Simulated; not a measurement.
# From PBEsol to G0W0: WS2 (2H monolayer)

How far does one-shot GW move the PBEsol gap of WS2 (2H monolayer)?

Calculated with an electronic-structure code; PBEsol, then G0W0 on it, plane waves, PAW.

**Experimental background.**

- Gap 2.72 eV: quasiparticle gap from STS in WS2 area away from isolated Mo atoms; STS; 87 K; monolayer on graphite (“Microscopic basis for the band engineering of Mo1−xWxS2-based heterojunction”, 2015, pmc:4595798).

- Gap 2.14 eV: transport (quasiparticle) gap of monolayer from electron and hole threshold voltage difference; ionic liquid gated FET transport; 240 K; monolayer (exfoliated monolayer on SiO2/Si covered by DEME-TFSI ionic liquid) (“Mono- and Bilayer WS2 Light-Emitting Transistors”, 2014, arxiv:1403.7551).

- Gap 1.968 eV: optical gap, neutral A exciton emission at K from PL; photoluminescence; monolayer (CVD-grown on Si/SiO2, flakes dispersed in ethanol for PL) on SiO2/Si (“Interface Kinetics Assisted Barrier Removal in Large Area 2D-WS2 Growth to Facilitate Mass Scale Device Production”, 2021, pmc:7829995).

- Gap 2.73 eV: single-particle (quasiparticle) direct gap at K; two-photon photoluminescence excitation; monolayer (mechanically exfoliated monolayer) (“Exciton Binding Energy of Monolayer WS2”, 2014, arxiv:1403.5108).

- Gap 1.97 eV: optical gap from absorption edge; differential reflectance / absorption edge; monolayer (“Controllable Doping Characteristics for WSxSey Monolayers Based on the Tunable S/Se Ratio”, 2023, pmc:10385163).

This is a selection; 30 further reports are not listed.

### Step 1. The starting structure

The cell holds 3 atoms: 1 W and 2 S. Cell: a = 3.124 Å, b = 3.124 Å, c = 29.500 Å, α = 90.0°, β = 90.0°, γ = 120.0°. Vacuum lies along c.

The structure was relaxed with PBEsol-D3(BJ). The runs that relaxed it are not among those shown. Spin-orbit coupling is left out unless a step names it. The default PAW set here is soft_1. Its files were made with PBE; for other functionals the partial waves and projectors stay those of PBE. The Coulomb interaction is cut off across the vacuum.

### Step 2. The PBEsol band structure

Levels along a band path, at the cheap level, show where the edges lie and whether the meshes to come will hold them.

This step: DFT, PBEsol, plane waves, PAW.

The input, input.yaml:

```yaml
crystal:
  lattice:
    - [3.1238732763, 0.0, 0.0]
    - [-1.5619366381, 2.7053536155, 0.0]
    - [0.0, 0.0, 29.5]
  atoms:
    - { symbol: W, position: [0.3333333333, 0.6666666667, 0.5] }
    - { symbol: S, position: [0.6666666667, 0.3333333333, 0.5533090609] }
    - { symbol: S, position: [0.6666666667, 0.3333333333, 0.4466909391] }
  periodic: [true, true, false]
kpoints:
  mp_grid: { grid: [9, 9, 1] }
  band_path:
    path:
      - [0, 0, 0]
      - [0.5, 0, 0]
      - [0.3333333333333, 0.3333333333333, 0]
      - [0, 0, 0]
    npoints: 10
hamiltonian:
  xc: pbesol
  pseudopotentials: { kind: paw, paw: { folder: "./paw" } }
scf:
  occupations: { method: fermi_dirac, width: 0.02 }
  n_extra_bands: 5
output:
  eigenvalues: true
  write_density: true
  write_potential: true
  elf: true
  volumetric_format: npy
```

The run is started by

```bash
> dft run input.yaml --threads 3 --pin off --max-ram 92160MiB --backend cuda --events-out ev --progress --plain --runs-dir out --devices 1 --max-vram 13GiB
```

Numbers of over 12 decimals in the logs are rounded to 6 here.

Output:

```text
Warning: <dir> the record states the generating functional pbe (its physics header spells it `PBE`), which answers neither for hamiltonian.xc's functional nor for the pbesol family's — results may be inconsistent (PPs are generated against a specific XC)
Warning: <dir> the record states the generating functional pbe (its physics header spells it `PBE`), which answers neither for hamiltonian.xc's functional nor for the pbesol family's — results may be inconsistent (PPs are generated against a specific XC)
scf.n_extra_bands = 5 over 13 filled bands (N_el = 26.0): the run solves 18 bands
GPUs: using 1 of 1 available (devices: 1).
Engine: dft, x86_64-unknown-linux-gnu
Pseudopotentials: kind: paw
Pseudopotential: W, paw, valence charge 14, recommended cutoff 420 eV (normal), <dir>
Pseudopotential: S, paw, valence charge 6, recommended cutoff 420 eV (normal), <dir>
Functional definition: PBEsol
  exchange = pbesol_x
  correlation = pbesol_c
device memory: the entry about to start is reckoned to put 1.6 GiB on a device that reports 64.5 GiB free (of which the cap on the GPU budget leaves the run 13.0 GiB)
GPU FFT provider: cuFFT
GPU libraries: cuBLAS 13.8.2, cuFFT 12.4.0, cuSOLVER 12.3.4
Crystal: 3 atoms, lattice volume = 249.310 Å³
Basis set: ecut = 420 eV, 4827 PW (Γ)
Bands: 18, of which v1, the nominal top of the filled ones, is band 13 counted from 1 (12 counted from 0)
Symmetry: 12 space group operations
Space group: P-6m2 (ITA 187), of the structure as read, at distance tolerance 6.3e-5 Å
k-points: 12 of 81 (time reversal used)
Non-local potential: W, projectors of the file, l = 0: 3, l = 1: 2, l = 2: 2, l = 3: 1
Non-local potential: S, projectors of the file, l = 0: 2, l = 1: 2, l = 2: 1
PAW form: soft (Blöchl's): semilocal exchange-correlation on the pseudo side does not see the compensation charge
PAW frozen core: W, regenerated for the run's functional, and the local potential with it (the file was generated under x = pbe(κ = 0.804, μ = 0.219515), c = pbe(β = 0.066725))
PAW frozen core: S, regenerated for the run's functional, and the local potential with it (the file was generated under x = pbe(κ = 0.804, μ = 0.219515), c = pbe(β = 0.066725))
PAW one-centre angular grid: W, 590 points (default); XC on 64 Gauss nodes
PAW one-centre angular grid: S, 110 points (default); XC on 64 Gauss nodes
Initial density: superposition of atomic densities (neutral atoms: chi_scale 0, normalization atom)
Initial wavefunctions: pseudopotential atomic-orbital guess
GPU buffer pool allocated for 115200 grid points (all kernels)
GPU transforms: local potential and band sums: pruned to the plane-wave sphere, on 24×24×200
Functional: x = pbesol(κ = 0.804, μ = 0.123457), c = pbesol(β = 0.046)
SCF iter   1: F=—  HF=-12030.508821 eV  |F-HF|=—  |Δ(HF+E_count)|=         —  Δρ=2.07e-2  dr2=1.29e0  ethr=3.10e-3  ⟨swp⟩=19.8  Hψ=2639  notcnv=0
preconditioner: auto → none  [insulator: Δε(μ)=2.007 eV  Ē_g=9.815 eV  σ=0.020 eV  W_gap=1.00  n_scr=16 (ndim 8)  ℏωp=10.0 eV  f_vac=0.756  D(μ)=0.00/eV (n_scr^D=0)  ε∞_Penn≈2.0]
SCF iter   2: F=—  HF=-12030.094964 eV  |F-HF|=—  |Δ(HF+E_count)|=   4.14e-1  Δρ=8.09e-3  dr2=1.20e-1  ethr=3.10e-3  ⟨swp⟩=5.0  Hψ=684  notcnv=0  defer=12
SCF iter   3: F=—  HF=-12030.087226 eV  |F-HF|=—  |Δ(HF+E_count)|=   7.74e-3  Δρ=4.86e-3  dr2=1.36e-1  ethr=4.62e-4  ⟨swp⟩=4.1  Hψ=518  notcnv=0  defer=12
SCF iter   4: F=—  HF=-12030.074794 eV  |F-HF|=—  |Δ(HF+E_count)|=   1.24e-2  Δρ=3.41e-3  dr2=6.33e-2  ethr=4.62e-4  ⟨swp⟩=4.0  Hψ=485  notcnv=0  defer=12
SCF iter   5: F=—  HF=-12030.066250 eV  |F-HF|=—  |Δ(HF+E_count)|=   8.54e-3  Δρ=1.66e-3  dr2=1.72e-2  ethr=2.43e-4  ⟨swp⟩=2.1  Hψ=257  notcnv=0  defer=12
SCF iter   6: F=—  HF=-12030.064617 eV  |F-HF|=—  |Δ(HF+E_count)|=   1.63e-3  Δρ=2.34e-4  dr2=1.03e-4  ethr=6.61e-5  ⟨swp⟩=4.0  Hψ=430  notcnv=0  defer=12
SCF iter   7: F=—  HF=-12030.064686 eV  |F-HF|=—  |Δ(HF+E_count)|=   6.85e-5  Δρ=1.46e-4  dr2=1.22e-4  ethr=3.96e-7  ⟨swp⟩=4.1  Hψ=539  notcnv=0  defer=12
SCF iter   8: F=—  HF=-12030.064686 eV  |F-HF|=—  |Δ(HF+E_count)|=   6.85e-7  Δρ=3.49e-5  dr2=6.61e-6  ethr=3.96e-7  ⟨swp⟩=3.3  Hψ=326  notcnv=0  defer=12
SCF iter   9: F=—  HF=-12030.064811 eV  |F-HF|=—  |Δ(HF+E_count)|=   1.24e-4  Δρ=1.16e-5  dr2=9.97e-7  ethr=2.54e-8  ⟨swp⟩=3.4  Hψ=459  notcnv=0  defer=12
SCF iter  10: F=—  HF=-12030.064811 eV  |F-HF|=—  |Δ(HF+E_count)|=   1.72e-7  Δρ=4.65e-6  dr2=1.00e-7  ethr=3.83e-9  ⟨swp⟩=3.0  Hψ=388  notcnv=0  defer=12
SCF iter  11: F=-12030.064811 eV  HF=-12030.064811 eV  |F-HF|=9.96e-9  |Δ(HF+E_count)|=   1.76e-8  Δρ=1.62e-6  dr2=1.12e-8  ethr=3.85e-10  ⟨swp⟩=16.2  Hψ=970  notcnv=0
SCF 1 converged in 11 iterations: F = -12030.064811 eV  dr2 = 1.12e-8
  greatest PAW one-centre occupation: 0.999 electrons in one spin orbital (limit 2), on the W atom at site 0 (counted from 0), in its partial waves of l = 0
device memory: the entry about to start is reckoned to put 1.6 GiB on a device that reports 57.7 GiB free (of which the cap on the GPU budget leaves the run 13.0 GiB)
NSCF: frozen V_eff on 31 k-points, pencils in batches of 32, up to order 80
WARN: The output density's exchange-correlation potential varies sharply where the density is thin. Do not read a vacuum level from v_tot or v_xc, or from such a field of the output density. On a cell that repeats whose density bears no net charge and no dipole along the vacuum's axis use v_es (v_loc + v_h of the components); under efield.dipole_correction with no amplitude use v_es + v_field, which holds any externa [...]
SCF converged after 11 iterations
Free energy (F): -12030.064811 eV
Harris-Foulkes:  -12030.064811 eV  (|F-HF|=9.96e-9)
Internal energy: -12030.064811 eV  (E = F + TS)
E sigma→0 (E₀):  -12030.064811 eV
Fermi energy:    -4.698739 eV
--- Per-component energies (eV) ---
  E_band       = -622.911574
  E_kinetic    = 635.919401
  E_local      = -44519.928944  (includes V_loc(G=0)·N_el)
  E_nonlocal   = 46.871512
  E_hartree    = 21897.843627
  E_xc         = -443.113620
  E_vxc        = -397.829578  (∫ρ·V_xc dr)
  E_paw        = -9635.783228  (= ΣΔE_a)
  E_vpaw       = -183.641005  (= ΣTr[D̂ρ^β])
  E_aug_tail   = 0.000154  (compensation charges beyond the density's cutoff)
  E_ewald      = 19987.780531
  E_core_change = 0.345757  (= ΣΔE_core)
  E_smearing   = -0.000000  (= −TS)
  E_closure    = -0.000000  (closes the sum)
  Σ components = -12030.064811   (vs F -12030.064811, Δ=0.00e0)
--- Band table (eV; the first three rows and the last of 12) ---
  k-point 0: bands = [... 9 lower, -7.9774, -7.2314, -7.2314, -5.9253, -2.6663, -2.6663, -2.5077, -2.5077, ... 1 higher]
  k-point 1: bands = [... 9 lower, -8.3194, -7.5600, -7.0566, -6.0106, -3.0238, -2.8174, -2.6966, -2.2845, ... 1 higher]
  k-point 2: bands = [... 9 lower, -8.2136, -7.7713, -7.3023, -6.5022, -3.4496, -2.9966, -2.5730, -1.5669, ... 1 higher]
  k-point 11: bands = [... 9 lower, -9.6232, -9.0722, -8.1697, -5.7114, -3.6750, -2.4573, -1.5082, 0.1725, ... 1 higher]
```

Wall time 18 s (1 × NVIDIA H100 80GB HBM3 (shared by 6 runs) with 3 threads of AMD EPYC 7R13 (Zen 3), shared host); peak memory 0.93 GiB.

This step gave:

```yaml
filled_bands: 13
gap: 1.990 eV
valence_top_at: K
conduction_bottom_at: k = (0.167, 0.167, 0.000)
least_direct_gap: 2.036 eV
cell_height: 29.5 Å
thickness_between_outer_atoms: 3.145 Å
ionisation_potential_top_face: 5.711 eV
electron_affinity_top_face: 3.721 eV
```

The gap is indirect, with the least direct gap 0.05 eV higher.

Electronic bands along the path, in eV, zero at the top of the highest nominally filled band:

```tsv
point	band 10	band 11	band 12	band 13	band 14	band 15	band 16	band 17
Γ	-2.27	-1.52	-1.52	-0.21	3.05	3.05	3.20	3.20
halfway	-2.66	-1.90	-1.70	-0.97	2.29	2.68	3.29	4.30
M	-3.43	-2.24	-1.13	-0.98	3.11	3.48	4.08	4.90
halfway	-3.53	-2.81	-2.23	-0.43	2.76	3.79	3.83	4.96
K	-3.91	-3.36	-2.46	0.00	2.04	3.25	4.20	5.88
halfway	-3.55	-2.25	-1.35	-0.90	1.99	2.93	3.09	4.75
Γ	-2.27	-1.52	-1.52	-0.21	3.05	3.05	3.20	3.20
```

Valence density in the ca plane at fractional y = 0.333, with atoms of S within 0.2 Å of it. It is the smooth field of the valence electrons, not physical close to the nuclei.

Ten even steps from '0' (0.0 e/Å³) to '9' (1.1 e/Å³), each cell a mean:
```
00000000000000000136775333467752000000000000
00000000000000000279797322598894100000000000
00000000000000000387277422684495100000000000
00000000000000000269897323598884100000000000
00000000000000000135765333467641000000000000
00000000000000000011233465332210000000000000
00000000000000000001122586321100000000000000
00000000000000000012333454333210000000000000
```
Columns run along c (16.0 Å, from fractional 0.20 to 0.74 of the cell), rows up along a (3.1 Å). Atoms in or near the plane, at fractional coordinates: S at (0.55, 0.67), S at (0.45, 0.67).

ELF in the ca plane at fractional y = 0.333, with atoms of S within 0.2 Å of it. It is the smooth field of the valence electrons, not physical close to the nuclei.

Ten even steps from '0' (0.00) to '9' (0.95), each cell a mean:
```
00000000000000136898887322588898742000000000
00000000000001368996257523673499974100000000
00000000000001369994026523640189985200000000
00000000000000258997467423674599974100000000
00000000000000125788886322578888641000000000
00000000000000001234542232245542100000000000
00000000000000000001221243112110000000000000
00000000000000001345653222246653200000000000
```
Columns run along c (16.0 Å, from fractional 0.20 to 0.74 of the cell), rows up along a (3.1 Å). Atoms in or near the plane, at fractional coordinates: S at (0.55, 0.67), S at (0.45, 0.67).

(Part 1 of 2 ends here.)

[Paths, hosts, dates, memory and timing lines, banners, echoed tables and standing remarks are left out of the program output.]

[Logs are printed without paths, hosts, clocks, repeated set-up lines and the standing remarks that a program may print on its own settings, such as how far it seeks lower states.]

[Runs of the session that timed out or met a known fault of the program may be left out.]

[Cells called generated may have been cut or substituted from an entry of the Crystallography Open Database or the Materials Project.]

[Hosts, paths, dates, database ids (printed as entryN), source tags and the programs' standing remarks are cut or masked in the printed files.]
